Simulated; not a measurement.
# BaZrS3 (Pnma): phonons and vibrational spectra, part 3 of 3

The cell of BaZrS3 (Pnma) is at rest. What are its phonons? After the zone centre comes a 2×1×2 q mesh on a 6×6×6 k mesh.

DFT PBEsol, scalar-relativistic, plane waves, PAW; PAW set soft_1.

So far. Step 3 (Phonons on a q mesh): Symmetry leaves 4 wavevectors to solve. The lowest mode among them, the acoustic zeros apart, lies at q = (-0.5, 0, -0.5) and is real, 29.8 cm⁻¹. Step 4 (Isotope substitution, element Ba, natural mass 137.327 …): A mode of this element alone would shift by +1.27 %. The highest zone-centre frequency without the field goes from 419.3 to 419.3 cm⁻¹ (+0.0 %).

## 5. Isotope substitution, element S, natural mass 32.06 amu (continued)

The same force constants with the mass of S changed from 32.060 to 33.968 u (phonopy, no LO-TO term). Both lists are sorted by frequency; levels can cross, so a row need not hold one and the same mode. Modes under 3 cm⁻¹ are left out. Isotope shifts, by row, the first 40 of 60 rows:

```
    q  rank  natural mass (cm⁻¹)  changed mass (cm⁻¹)
0 0 0     4                49.67                49.55
0 0 0     5                51.34                51.08
0 0 0     6                59.92                59.75
0 0 0     7                62.04                61.77
0 0 0     8                63.33                63.19
0 0 0     9                 64.3                64.22
0 0 0    10                 65.9                65.77
0 0 0    11                68.18                68.06
0 0 0    12                69.92                69.76
0 0 0    13                76.08                75.66
0 0 0    14                77.07                77.04
0 0 0    15                78.55                78.38
0 0 0    16                82.03                81.91
0 0 0    17                 82.8                82.43
0 0 0    18                 85.9                85.27
0 0 0    19                96.98                 94.3
0 0 0    20                   98                95.69
0 0 0    21                110.5                107.9
0 0 0    22                112.4                110.1
0 0 0    23                113.7                110.8
0 0 0    24                116.3                113.8
0 0 0    25                118.5                116.2
0 0 0    26                128.4                  125
0 0 0    27                135.4                131.7
0 0 0    28                137.8                134.8
0 0 0    29                143.5                139.5
0 0 0    30                144.9                141.5
0 0 0    31                  155                151.7
0 0 0    32                157.2                153.9
0 0 0    33                159.8                155.2
0 0 0    34                167.4                162.8
0 0 0    35                168.5                164.1
0 0 0    36                169.3                165.8
0 0 0    37                174.6                169.9
0 0 0    38                176.2                171.3
0 0 0    39                  202                196.3
0 0 0    40                203.1                197.4
0 0 0    41                206.9                201.1
0 0 0    42                215.2                209.2
0 0 0    43                217.9                217.4
```

A mode of this element alone would shift by -2.85 %. The highest zone-centre frequency without the field goes from 419.3 to 407.3 cm⁻¹ (-2.9 %). The product of the frequency ratios over all optical modes at Γ is 0.363; the product rule, (m/m′)^(3k/2) (M′/M)^(3/2) with k = 12 such atoms and M the mass of the cell, gives 0.363.

## 6. Isotope substitution, element Zr, natural mass 91.222 amu

The same for Zr, from 91.22 to 95.91 u.

The same force constants with the mass of Zr changed from 91.222 to 95.908 u (phonopy, no LO-TO term). Both lists are sorted by frequency; levels can cross, so a row need not hold one and the same mode. Modes under 3 cm⁻¹ are left out. Isotope shifts, by row, the first 40 of 60 rows:

```
    q  rank  natural mass (cm⁻¹)  changed mass (cm⁻¹)
0 0 0     4                49.67                48.66
0 0 0     5                51.34                50.82
0 0 0     6                59.92                59.92
0 0 0     7                62.04                61.94
0 0 0     8                63.33                62.51
0 0 0     9                 64.3                 64.3
0 0 0    10                 65.9                65.79
0 0 0    11                68.18                67.07
0 0 0    12                69.92                68.38
0 0 0    13                76.08                76.08
0 0 0    14                77.07                77.07
0 0 0    15                78.55                 77.3
0 0 0    16                82.03                81.48
0 0 0    17                 82.8                82.03
0 0 0    18                 85.9                 85.9
0 0 0    19                96.98                96.98
0 0 0    20                   98                   98
0 0 0    21                110.5                110.5
0 0 0    22                112.4                112.2
0 0 0    23                113.7                113.5
0 0 0    24                116.3                115.9
0 0 0    25                118.5                118.4
0 0 0    26                128.4                128.3
0 0 0    27                135.4                135.3
0 0 0    28                137.8                137.5
0 0 0    29                143.5                143.5
0 0 0    30                144.9                144.6
0 0 0    31                  155                154.7
0 0 0    32                157.2                156.2
0 0 0    33                159.8                159.8
0 0 0    34                167.4                167.4
0 0 0    35                168.5                168.5
0 0 0    36                169.3                168.5
0 0 0    37                174.6                174.6
0 0 0    38                176.2                176.1
0 0 0    39                  202                  202
0 0 0    40                203.1                203.1
0 0 0    41                206.9                206.9
0 0 0    42                215.2                  213
0 0 0    43                217.9                215.2
```

A mode of this element alone would shift by -2.47 %. The highest zone-centre frequency without the field goes from 419.3 to 419.3 cm⁻¹ (+0.0 %). The product of the frequency ratios over all optical modes at Γ is 0.757; the product rule, (m/m′)^(3k/2) (M′/M)^(3/2) with k = 4 such atoms and M the mass of the cell, gives 0.756.

## 7. Results

```json
{"space group (within 0.01 Å)": "Pnma", "volume per atom": "24.3 Å³", "gap on the k-mesh": "0.924 eV", "highest optical mode at the zone centre (no LO-TO term)": "419 cm⁻¹", "top of the zone-centre spectrum with the field": "419 cm⁻¹", "lowest optical zone-centre mode": "49.7 cm⁻¹", "mean high-frequency dielectric constant": "10.2", "mean static dielectric constant": "66.7", "largest Born charge (third of the trace)": "7.86 e", "lowest mode on the q mesh (acoustic modes at Γ apart)": "29.8 cm⁻¹", "imaginary modes on the 2×1×2 q mesh": "none"}
```

In words: The structure is a minimum as far as tested: no mode is imaginary at the 4 irreducible wavevectors of the 2×1×2 mesh, and the softest away from the acoustic zeros lies at 30 cm⁻¹. Without the field, the optical modes at Γ span 50 to 419 cm⁻¹. The highest mode in this list at Γ, 419.3 cm⁻¹, is mostly motion of S (100 % of the kinetic energy). The macroscopic field leaves the top of the zone-centre spectrum where it is. Lattice motion raises the mean dielectric constant from 10.17 to 66.70. The strongest infrared line is at 300 cm⁻¹. Averaged over orientations, the strongest Raman line at 532 nm and 300 K is at 144 cm⁻¹. The tensors are the static, non-resonant ones, while 532 nm light (2.33 eV) lies above the computed gap. The q mesh is too sparse to interpolate, so only the solved wavevectors are given. The program warns that the interpolation holds no quadrupole term, so branches close to Γ can be off in this crystal. The program warns that the k mesh may not settle the response. Spin-orbit coupling is left out, which can matter for the heavy elements here. The PAW files were made for PBE and serve the other functionals too. These are harmonic frequencies at zero temperature: anharmonic shifts, linewidths and thermal expansion are left out.

Wall times in the study that this comes from, which may hold more runs than are used here (PBEsol, BaZrS3, 20 atoms, cutoff 420 eV), all on 1 × NVIDIA GB200 (shared by up to 2 runs) with 16 threads of Arm Neoverse V2, shared host:

| run | k-mesh | q-mesh | runs | wall time |
| --- | --- | --- | --- | --- |
| SCF | 4×2×4 | – | 1 | 1.7 s |
| cell relaxation | 4×4×4 | – | 2 | 3.4 to 9.4 s each |
| DFPT phonons and Raman tensors | 4×4×4 | – | 1 | 2.9 min |
| cell relaxation | 6×6×6 | – | 1 | 8.7 s |
| DFPT phonons and Raman tensors | 6×6×6 | – | 1 | 3.9 min |
| DFPT phonons | 6×6×6 | 2×1×2 | 1 | 66 s |

[Logs are printed without paths, hosts, clocks, repeated set-up lines and the standing remarks that a program may print on its own settings, such as how far it seeks lower states.]

[Hosts, paths, dates, database ids (printed as entryN), source tags and the programs' standing remarks are cut or masked in the printed files.]
